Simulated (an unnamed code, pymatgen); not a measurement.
# Which functional reproduces the cell of LaB6?, part 2 of 2

The experiment: a structure determination of LaB6 (Kristallografiya 31 803 1986; from the Crystallography Open Database) gives coordinates of symmetry Pm-3m and, in the standard setting, a = 4.1570 Å; the temperature isn't stated. No second independent entry passed a screen for date, conditions and known doubts. An edge of 4.157 Å at 300 K is reported in arxiv:2008.00057. The calculations give a static lattice, without the thermal and zero-point expansion that the measured cell holds, so a cell somewhat smaller than measured can be the better one. How near does each level of theory come, and at what cost?

Plane-wave DFT relaxations.

So far, conv a (Å): step 2 (PBE, the base run) 4.15; step 3 (LDA) 4.10; step 4 (PBEsol) 4.13; step 5 (RPBE) 4.18.

### 7. r2SCAN

Level of this step: DFT, r2SCAN, plane waves, PAW files of the set soft_1, scalar-relativistic, no spin, cell and ions relaxed at zero pressure, no thermal or zero-point expansion; PAW set soft_1 (unnamed code).

The meta-GGA r2SCAN adds the kinetic-energy density and is more flexible than a GGA; it wants a higher cutoff. The cutoff is 500 eV.

Input file input.yaml:

```yaml
crystal:
  lattice:
    - [4.15706, 0.0, 0.0]
    - [0.0, 4.15706, 0.0]
    - [0.0, 0.0, 4.15706]
  atoms:
    - { symbol: La, position: [0.0, 0.0, 0.0] }
    - { symbol: B, position: [0.19853, 0.5, 0.5] }
    - { symbol: B, position: [0.5, 0.19853, 0.5] }
    - { symbol: B, position: [0.80147, 0.5, 0.5] }
    - { symbol: B, position: [0.5, 0.80147, 0.5] }
    - { symbol: B, position: [0.5, 0.5, 0.19853] }
    - { symbol: B, position: [0.5, 0.5, 0.80147] }
kpoints:
  mp_grid: { grid: [8, 8, 8] }
scf:
  occupations: { method: fermi_dirac, width: 0.05 }
hamiltonian:
  xc: r2scan
  pseudopotentials: { kind: paw, paw: { folder: soft_1 } }
relax:
  f_tol: 0.01
  max_steps: 60
  cell: { stress_tol: 0.02 }
output:
  forces: true
  stress: true
```

Launch:

```console
$ dft run input.yaml --threads 4 --pin off --max-ram 10240MiB --backend cpu --events-out ev --progress --plain --runs-dir out
```

Numbers of over 12 decimals in the logs are rounded to 6 here.

What it wrote:

```text
[...]
Crystal: 7 atoms, lattice volume = 71.839 Å³
Basis set: ecut = 500 eV, 1839 PW (Γ), exchange–correlation on 128×128×128 points (64 copies of the dense FFT grid, shifted against one another)
Bands: 22, of which v1, the nominal top of the filled ones, is band 15 counted from 1 (14 counted from 0)
Symmetry: 48 space group operations
[...]
k-points: 35 of 512
[...]
- [4.152008, 0, 0]
    - [0, 4.152008, 0]
    - [0, 0, 4.152008]
  atoms:
    - { symbol: La, position: [0, 0, 0] }
    - { symbol: B, position: [0.200034, 0.500000, 0.500000] }
    - { symbol: B, position: [0.500000, 0.200034, 0.500000] }
    - { symbol: B, position: [0.799966, 0.500000, 0.500000] }
    - { symbol: B, position: [0.500000, 0.799966, 0.500000] }
    - { symbol: B, position: [0.500000, 0.500000, 0.200034] }
    - { symbol: B, position: [0.500000, 0.500000, 0.799966] }
[key lines of the parts left out:]
SCF converged after 5 iterations
Free energy (F): -7208.599310 eV
Fermi energy:    12.243530 eV
P = ⅓ Tr σ = -0.0058 GPa (-0.058 kbar)
```

It took 9 s on 4 threads of Intel Xeon Platinum 8375C at 2.90GHz (Ice Lake), shared host; peak memory 0.68 GiB; 32 s of CPU time.

The PAW files were generated with PBE; the program regenerates their frozen core for this functional.

Conventional cell: a = 4.1520 Å (-0.12 %); volume 10.225 Å³ an atom.

r2SCAN: volume error -0.4 %, against -0.2 % for PBE; the edges move by 0.06 % at most.

### 8. PBE-D3(BJ)

A dispersion term is added to PBE, to see how much it pulls the cell in.

Changes to input.yaml since step 7:

```diff
@@ -18,4 +18,5 @@
 hamiltonian:
-  xc: r2scan
+  xc: pbe
   pseudopotentials: { kind: paw, paw: { folder: soft_1 } }
+  dispersion: d3bj
 relax:
```

What it wrote:

```text
[...]
Crystal: 7 atoms, lattice volume = 71.839 Å³
Basis set: ecut = 420 eV, 1365 PW (Γ), exchange–correlation on 60×60×60 points (8 copies of the dense FFT grid, shifted against one another)
Bands: 22, of which v1, the nominal top of the filled ones, is band 15 counted from 1 (14 counted from 0)
Symmetry: 48 space group operations
[...]
k-points: 35 of 512
[...]
cell:  # Å, volume = 70.0803 Å³
    - [4.122861, 0, 0]
    - [0, 4.122861, 0]
    - [0, 0, 4.122861]
  atoms:
    - { symbol: La, position: [0, 0, 0] }
    - { symbol: B, position: [0.199505, 0.5, 0.5] }
    - { symbol: B, position: [0.5, 0.199505, 0.5] }
    - { symbol: B, position: [0.800495, 0.5, 0.5] }
    - { symbol: B, position: [0.5, 0.800495, 0.5] }
    - { symbol: B, position: [0.5, 0.5, 0.199505] }
    - { symbol: B, position: [0.5, 0.5, 0.800495] }
[key lines of the parts left out:]
SCF converged after 4 iterations
Free energy (F): -7191.560954 eV
Fermi energy:    12.310609 eV
P = ⅓ Tr σ = 0.0001 GPa (0.001 kbar)
```

Run time: 5.2 s. Hardware: 4 threads; peak memory 0.53 GiB.

Conventional cell: a = 4.1229 Å (-0.82 %); volume 10.011 Å³ an atom.

PBE-D3(BJ): volume error -2.4 %, against -0.2 % for PBE; the edges move by 0.76 % at most.

### 9. r2SCAN+rVV10

A dispersion term is added to r2SCAN, to see how much it pulls the cell in. rVV10 is a nonlocal functional of the density, not a sum over atom pairs. The cutoff is 500 eV.

Changes to input.yaml since step 8:

```diff
@@ -18,5 +18,5 @@
 hamiltonian:
-  xc: pbe
+  xc: r2scan
   pseudopotentials: { kind: paw, paw: { folder: soft_1 } }
-  dispersion: d3bj
+  dispersion: rvv10
 relax:
```

What it wrote:

```text
[...]
Crystal: 7 atoms, lattice volume = 71.839 Å³
Basis set: ecut = 500 eV, 1839 PW (Γ), exchange–correlation on 144×144×144 points (64 copies of the dense FFT grid, shifted against one another)
Bands: 22, of which v1, the nominal top of the filled ones, is band 15 counted from 1 (14 counted from 0)
Symmetry: 48 space group operations
[...]
k-points: 35 of 512
[...]
cell:  # Å, volume = 71.2742 Å³
    - [4.146142, 0, 0]
    - [0, 4.146142, 0]
    - [0, 0, 4.146142]
  atoms:
    - { symbol: La, position: [0, 0, 0] }
    - { symbol: B, position: [0.199871, 0.5, 0.5] }
    - { symbol: B, position: [0.5, 0.199871, 0.5] }
    - { symbol: B, position: [0.800129, 0.5, 0.5] }
    - { symbol: B, position: [0.5, 0.800129, 0.5] }
    - { symbol: B, position: [0.5, 0.5, 0.199871] }
    - { symbol: B, position: [0.5, 0.5, 0.800129] }
[key lines of the parts left out:]
SCF converged after 5 iterations
Free energy (F): -7205.828753 eV
Fermi energy:    12.274624 eV
P = ⅓ Tr σ = -0.0051 GPa (-0.051 kbar)
```

Run time: 16 s. Hardware: 4 threads; peak memory 0.76 GiB.

Conventional cell: a = 4.1461 Å (-0.26 %); volume 10.182 Å³ an atom.

r2SCAN+rVV10: volume error -0.8 %, against -0.4 % for r2SCAN; the edges move by 0.14 % at most.

### 10. All runs together

```csv
run,Δa (%),ΔV (%),largest atom shift from the start (Å),wall time
PBE,-0.06,-0.2,0.005,6.7 s
LDA,-1.42,-4.2,0.006,5.2 s
PBEsol,-0.66,-2.0,0.005,5.4 s
RPBE,+0.57,+1.7,0.005,3.5 s
r2SCAN,-0.12,-0.4,0.006,9 s
PBE-D3(BJ),-0.82,-2.4,0.004,5.2 s
r2SCAN+rVV10,-0.26,-0.8,0.006,16 s
```

Shifts are changes of fractional coordinates times the final cell. The unnamed code times are on 4 threads of Intel Xeon Platinum 8375C at 2.90GHz (Ice Lake), shared host.

### 11. Outcome

```
measured volume                            : 10.262 Å³ an atom
range over the levels shown, base settings : -4.2 to +1.7 %
a, PBE                                     : 4.1545 Å (measured 4.1570 Å)
```

Among the levels shown here at base settings, nearest the measured volume is PBE (-0.2 %) and furthest LDA (-4.2 %). Thermal and zero-point motion add to the measured volume, from a few tenths of a percent in stiff or open networks to a few percent in soft salts, soft metals and crystals of the lightest elements, and a static lattice lacks it, so the fair target lies somewhat below the measured value, by an amount that wasn't calculated. The order among levels that lie close together is therefore not settled, and convergence was looked at for the base level at most. Even PBE lies below the measured volume. Dispersion changes the volume by -2.3 points in PBE-D3(BJ) and -0.4 points in r2SCAN+rVV10. Pairwise terms ignore metallic screening; in a metal they tend to overbind, and a gain from them may be a cancelling of errors. Among the unnamed-code levels shown, wall times run from 3.5 s (RPBE) to 16 s (r2SCAN+rVV10); they depend on the number of relaxation steps and on a shared host as well as on the functional. The series held 13 more runs that this account leaves out, of which 5 used unsound settings on purpose. A further level at base settings is among them, so «nearest», «furthest» and the ranges hold for the levels shown alone.

[Logs are printed without paths, hosts, clocks, repeated set-up lines and the standing remarks that a program may print on its own settings, such as how far it seeks lower states.]

[Hosts, paths, dates, database ids (printed as entryN), source tags and the programs' standing remarks are cut or masked in the printed files.]

[Quantum ESPRESSO's closing line is left out.]
